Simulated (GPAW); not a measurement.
# BaMnO3: which magnetic order is lowest, part 2 of 2

Aim: find out whether BaMnO3 carries moments, and which collinear order costs least.

GPAW 26.7.0; PBE with U = 4 eV on Mn d; plane waves with GPAW's PAW setups, scalar-relativistic.

So far. Step 2 (Order 1, typed as ferro ++): After 14 cycles the largest moment stands at 3.02 μB.

## 3. Order 2, typed as antiferro +-

Another pattern of signs weighs the neighbour shells otherwise.

Input file order2.py:

```python
import json
import numpy as np
from ase import Atoms
from ase.parallel import paropen, parprint
from gpaw import GPAW

atoms = Atoms(['Ba', 'Ba', 'Mn', 'Mn', 'O', 'O', 'O', 'O', 'O', 'O'],
    cell=[[5.6991, 0.0, 0.0],
         [-2.84955, 4.93556538, 0.0],
         [0.0, 0.0, 4.8148]],
    scaled_positions=[[0.33333333, 0.66666667, 0.75],
         [0.66666667, 0.33333333, 0.25],
         [0.0, 0.0, 0.0],
         [0.0, 0.0, 0.5],
         [0.1495, 0.299, 0.25],
         [0.8505, 0.1495, 0.75],
         [0.701, 0.8505, 0.25],
         [0.8505, 0.701, 0.75],
         [0.1495, 0.8505, 0.25],
         [0.299, 0.1495, 0.75]],
    pbc=True,
    magmoms=[0.0, 0.0, 4.5, -4.5, 0.0, 0.0, 0.0, 0.0, 0.0, 0.0])
atoms.calc = GPAW(mode={'name': 'pw', 'ecut': 700},
    xc='PBE',
    kpts={'size': (6, 6, 6), 'gamma': True},
    occupations={'name': 'fermi-dirac', 'width': 0.05},
    convergence={'density': 1e-05, 'energy': 1e-05},
    maxiter=200,
    setups={'Mn': ':d,4.0'},
    symmetry={'tolerance': 1e-4},
    txt='order2.txt')
e = atoms.get_potential_energy(force_consistent=True)
res = {'free_energy': e, 'energy_sigma0': atoms.get_potential_energy(), 'fermi_energy': atoms.calc.get_fermi_level()}
res['moments'] = atoms.get_magnetic_moments().tolist()
res['total'] = atoms.get_magnetic_moment()
parprint('site moments (muB):', np.round(res['moments'], 3))
parprint(f"total moment: {res['total']:.3f} muB")
parprint(f'free energy: {e:.6f} eV')
atoms.calc.write('order2.gpw')
with paropen('results.json', 'w') as f:
    json.dump(res, f)
```

Run with:

```sh
> OMP_NUM_THREADS=1 mpirun -n 4 gpaw python order2.py > order2.log
```

Numbers of over 12 decimals in the logs are rounded to 6 here.

The log of the run:

```text
site moments (muB): [ 0.     0.     2.947 -2.947 -0.    -0.    -0.    -0.    -0.    -0.   ]
total moment: 0.000 muB
free energy: -72.109073 eV

--- order2.txt ---
Input parameters:
  mode=PW(ecut=700),
  convergence={'density': 1e-05, 'energy': 1e-05},
  kpts=MonkhorstPack(size=(6, 6, 6), gamma=True),
  maxiter=200,
  occupations=Occupations(name='fermi-dirac', width=0.05),
  setups={'Mn': ':d,4.0'},
  symmetry=Symmetry(tolerance=0.0001),
  xc=XC(name='PBE')

Diagonalizing LCAO Hamiltonian
Converting LCAO to pw mode

             Ba     O

          O    O  O    O

           Mn      Ba

           Mn

Atoms  # Å, Bohr magnetons
|   | symbol |         x |        y |        z |    initial magnetic moments |
|---|--------|-----------|----------|----------|-----------------------------|
| 0 |     Ba | -0.000000 | 3.290377 | 3.611100 | ( 0.0000,  0.0000,  0.0000) |
| 1 |     Ba |  2.849550 | 1.645188 | 1.203700 | ( 0.0000,  0.0000,  0.0000) |
| 2 |     Mn |  0.000000 | 0.000000 | 0.000000 | ( 0.0000,  0.0000,  4.5000) |
| 3 |     Mn |  0.000000 | 0.000000 | 2.407400 | ( 0.0000,  0.0000, -4.5000) |
| 4 |      O | -0.000000 | 1.475734 | 1.203700 | ( 0.0000,  0.0000,  0.0000) |
| 5 |      O |  4.421077 | 0.737867 | 3.611100 | ( 0.0000,  0.0000,  0.0000) |
| 6 |      O |  1.571527 | 4.197698 | 1.203700 | ( 0.0000,  0.0000,  0.0000) |
| 7 |      O |  2.849550 | 3.459831 | 3.611100 | ( 0.0000,  0.0000,  0.0000) |
| 8 |      O | -1.571527 | 4.197698 | 1.203700 | ( 0.0000,  0.0000,  0.0000) |
| 9 |      O |  1.278023 | 0.737867 | 3.611100 | ( 0.0000,  0.0000,  0.0000) |

Unit cell  # Å
| periodic |         x |        y |        z |  lengths |     angles |
|----------|-----------|----------|----------|----------|------------|
|      yes |  5.699100 | 0.000000 | 0.000000 | 5.699100 |  90.000000 |
|      yes | -2.849550 | 4.935565 | 0.000000 | 5.699100 |  90.000000 |
|      yes |  0.000000 | 0.000000 | 4.814800 | 4.814800 | 120.000000 |

Number of symmetries: 12

BZ-sampling:
  Number of BZ points: 216
  Number of IBZ points: 34

  Monkhorst-Pack size: [6, 6, 6]
  Monkhorst-Pack shift: [0.083333, 0.083333, 0.083333]

Plane wave coefficients: 5733
Cutoff: 700.0 eV

Spin-components: 2 (collinear spins)
Bands:           56
Projectors:      54
Spin-degeneracy: 1
Datatype:        complex128

Parallelization:
  kpt:    4
  domain: 1
  band:   1

Density:
  Valence electrons: 86.0
  Components: 2
  Grid points: [35 35 30]
  Charge: 0.0  # |e|

Potential:
  Grid points: [35 35 30]

[... setups left out ...]
Reference energy: -517828.974974  # eV

eigensolver:
  PPCG
  Converge bands: occupied
  niter=2

density mixing:
  MSR1-Mixer
  Pratt-step length: 0.05
  Maximum mixing coefficient: 0.75
  Old densities: 10
  SVD Regularization: 0.005
  Good broyden scale: 1.0
  Trust region scale: 1.0
  Backstep threshold: 4.0
  History deletion threshold: 6.0
  Fourier metric: weight=20.0, sigma=0.015

occupation numbers:
  Fermi-Dirac:
    width: 0.0500  # eV

poisson solver:
  ecut: 5600.0  # eV

xc functional:
  name: PBE with 2 nearest neighbor stencil

convergence criteria:
- Maximum integral of absolute [dens]ity change: 1e-05 electrons / valence electron
- Maximum [total energy] change in last 3 cyles: 1e-05 eV / valence electron
- Maximum integral of absolute [eigenst]ate change: 4e-08 eV^2 / valence electron
maximum number of iterations: 200

SCF iterations
|iter     |      energy | eigst |  dens |  magmom |
|---------|-------------|-------|-------|---------|
|iter:   1|  -76.194358 | +0.38 |       |  +0.0000|
|iter:   2|  -74.104915 | -0.77 | -0.85 |  +0.0000|
|iter:   3|  -71.060261 | -0.37 | -0.93 |  +0.0000|
|iter:   4|  -71.435140 | -1.28 | -1.28 |  +0.0000|
|iter:   5|  -71.753621 | -1.94 | -1.45 |  +0.0000|
|iter:   6|  -72.047494 | -2.46 | -1.72 |  +0.0000|
|iter:   7|  -72.099435 | -3.07 | -2.22 |  +0.0000|
|iter:   8|  -72.108964 | -3.32 | -2.44 |  +0.0000|
|iter:   9|  -72.109039 | -4.68 | -3.10 |  +0.0000|
|iter:  10|  -72.109074c| -5.39 | -3.57 |  +0.0000|
|iter:  11|  -72.109072c| -6.34 | -4.10 |  +0.0000|
|iter:  12|  -72.109073c| -6.94 | -4.32 |  +0.0000|
|iter:  13|  -72.109073c| -7.44c| -4.84 |  +0.0000|
|iter:  14|  -72.109073c| -7.78c| -5.58c|  +0.0000|

Converged in 14 steps
Energy contributions relative to reference atoms: (reference = -517828.974974)

Energy contributions:
  Kinetic:          87.373773
  Coulomb:         -84.409372
  Zero:              1.323718
  External:          0.000000
  Xc:              -76.397192
  Entropy:          -0.000000
  Spinorbit:         0.000000
  ----------------------------
  Free energy:     -72.109073
  Extrapolated:    -72.109073

dipole moment: (-13.214325, -22.887882, -11.163924)  # |e|*Ang

Total magnetic moment: (0.000000, 0.000000, 0.000000)

Local magnetic moments
|        x |        y |         z |
|----------|----------|-----------|
| 0.000000 | 0.000000 |  0.000000 |  # Ba   0
| 0.000000 | 0.000000 |  0.000000 |  # Ba   1
| 0.000000 | 0.000000 |  2.946537 |  # Mn   2
| 0.000000 | 0.000000 | -2.946536 |  # Mn   3
| 0.000000 | 0.000000 | -0.000000 |  # O    4
| 0.000000 | 0.000000 | -0.000000 |  # O    5
| 0.000000 | 0.000000 | -0.000000 |  # O    6
| 0.000000 | 0.000000 | -0.000000 |  # O    7
| 0.000000 | 0.000000 | -0.000000 |  # O    8
| 0.000000 | 0.000000 | -0.000000 |  # O    9

Fermi level: 7.618
Eigenvalues  # (at kpt = [0.000, 0.000, 0.000])
| band index |      eig [eV] | occ [0-1] |      eig [eV] | occ [0-1] |
|------------|---------------|-----------|---------------|-----------|
|          0 |       -74.400 |     1.000 |       -74.400 |     1.000 |
|        ... |               |           |               |           |
|         35 |         4.617 |     1.000 |         4.617 |     1.000 |
|         36 |         5.617 |     1.000 |         5.617 |     1.000 |
|         37 |         5.619 |     1.000 |         5.619 |     1.000 |
|         38 |         5.689 |     1.000 |         5.689 |     1.000 |
|         39 |         6.091 |     1.000 |         6.091 |     1.000 |
|         40 |         6.206 |     1.000 |         6.206 |     1.000 |
|         41 |         6.206 |     1.000 |         6.206 |     1.000 |
|         42 |         6.597 |     1.000 |         6.597 |     1.000 |
|         43 |         9.204 |     0.000 |         9.204 |     0.000 |
|         44 |         9.204 |     0.000 |         9.204 |     0.000 |
|         45 |        10.485 |     0.000 |        10.485 |     0.000 |
|         46 |        10.725 |     0.000 |        10.725 |     0.000 |
|         47 |        10.726 |     0.000 |        10.726 |     0.000 |
|         48 |        11.529 |     0.000 |        11.529 |     0.000 |
|         49 |        11.529 |     0.000 |        11.529 |     0.000 |
|         50 |        13.108 |     0.000 |        13.108 |     0.000 |
|        ... |               |           |               |           |
|         55 |        13.454 |     0.000 |        13.454 |     0.000 |

Gap: 2.607 eV
Transition (v -> c):
  (s=0, k=0, n=42, [0.00, 0.00, 0.00]) -> (s=1, k=0, n=43, [0.00, 0.00, 0.00])
No difference between direct/indirect transitions
```

The job ended (4 MPI ranks of Intel Xeon Platinum 8488C (Sapphire Rapids), shared host).

Spin moment in the augmentation sphere by atom:

```csv
atom,spin moment in the augmentation sphere (μB)
Ba1,0.00
Ba2,0.00
Mn3,2.95
Mn4,-2.95
O5,0.00
O6,0.00
O7,0.00
O8,0.00
O9,0.00
O10,0.00
```

Read from the output:

```
magnetization : 0 μB
final state   : antiferromagnetic
```

It lies 95.4 meV a seeded atom under the first start, and its largest moment is 2.95 μB against 3.02 μB.

## 4. Start 3: no spin polarisation

A run without seeds gives the energy of the state without moments.

nospin.py is the script of step 3 with these lines changed:

```diff
@@ -20,4 +20,3 @@
          [0.299, 0.1495, 0.75]],
-    pbc=True,
-    magmoms=[0.0, 0.0, 4.5, -4.5, 0.0, 0.0, 0.0, 0.0, 0.0, 0.0])
+    pbc=True)
 atoms.calc = GPAW(mode={'name': 'pw', 'ecut': 700},
@@ -30,11 +29,7 @@
     symmetry={'tolerance': 1e-4},
-    txt='order2.txt')
+    txt='nospin.txt')
 e = atoms.get_potential_energy(force_consistent=True)
 res = {'free_energy': e, 'energy_sigma0': atoms.get_potential_energy(), 'fermi_energy': atoms.calc.get_fermi_level()}
-res['moments'] = atoms.get_magnetic_moments().tolist()
-res['total'] = atoms.get_magnetic_moment()
-parprint('site moments (muB):', np.round(res['moments'], 3))
-parprint(f"total moment: {res['total']:.3f} muB")
 parprint(f'free energy: {e:.6f} eV')
-atoms.calc.write('order2.gpw')
+atoms.calc.write('nospin.gpw')
 with paropen('results.json', 'w') as f:
```

Run with:

```sh
> OMP_NUM_THREADS=1 mpirun -n 4 gpaw python nospin.py > nospin.log
```

The log of the run:

```text
free energy: -66.139246 eV

--- nospin.txt ---
Input parameters:
  mode=PW(ecut=700),
  convergence={'density': 1e-05, 'energy': 1e-05},
  kpts=MonkhorstPack(size=(6, 6, 6), gamma=True),
  maxiter=200,
  occupations=Occupations(name='fermi-dirac', width=0.05),
  setups={'Mn': ':d,4.0'},
  symmetry=Symmetry(tolerance=0.0001),
  xc=XC(name='PBE')

Diagonalizing LCAO Hamiltonian
Converting LCAO to pw mode

[...]
|        ... |               |           |
|         35 |         5.490 |     2.000 |
|         36 |         6.019 |     2.000 |
|         37 |         6.078 |     2.000 |
|         38 |         6.078 |     2.000 |
[...]
|         48 |        11.535 |     0.000 |
|         49 |        11.537 |     0.000 |
|         50 |        12.980 |     0.000 |
|        ... |               |           |
|         55 |        14.008 |     0.000 |

No gap
No difference between direct/indirect transitions

[key lines of the parts left out:]
Free energy:     -66.139246
Converged in 17 steps
dipole moment: (-13.208217, -22.877303, -11.158763)  # |e|*Ang
Fermi level: 7.495
```

Hardware: 4 MPI ranks.

Read from the output:

| Property | Result |
| --- | --- |
| final state | non-magnetic (no spin polarisation) |

It lies 2890 meV a seeded atom over the first start.

## 5. Ranking

These are free energies at a smearing of 0.05 eV, so its entropy term is in the differences. They are divided by the number of seeded atoms, so that cells of unlike size compare.

Orders:

```
               start        final state  typed order kept  energy over the lowest (meV a seeded atom)  largest site moment (μB)  net moment (μB a primitive cell)  mesh matched
            ferro ++      ferromagnetic               yes                                       95.39                     3.018                                 6           yes
        antiferro +-  antiferromagnetic               yes                                           0                     2.947                                 0           yes
no spin polarisation       non-magnetic                 -                                        2985                         0                                 0           yes
```

## 6. Summary of results

| Item | Value |
| --- | --- |
| lowest state found | antiferromagnetic (typed antiferro +-) |
| largest site moment | 2.95 μB |
| next state | ferromagnetic, 95.4 meV a seeded atom higher |
| run without spin seeds, over the lowest | 2985 meV a seeded atom |

What this shows: The lowest state found is antiferromagnetic, reached from the start antiferro +-, with moments up to 2.95 μB. The next state costs 95 meV a seeded atom. Under a U a spinless open shell is left with part-filled orbitals, which the U penalises, so its energy is no clean measure of what the moments gain. This is the lowest of 3 finished starts, no proof of the ground state.

[Logs and program files are shortened in this print: banners, set-up blocks, solver, clock and traceback lines can be left out without a mark of their own.]

[Logs are printed without paths, hosts, clocks, repeated set-up lines and the standing remarks that a program may print on its own settings, such as how far it seeks lower states.]

[Hosts, paths, dates, database ids (printed as entryN), source tags and the programs' standing remarks are cut or masked in the printed files.]

[Where a cell is said to come from a database of computed structures, the database is the Materials Project.]
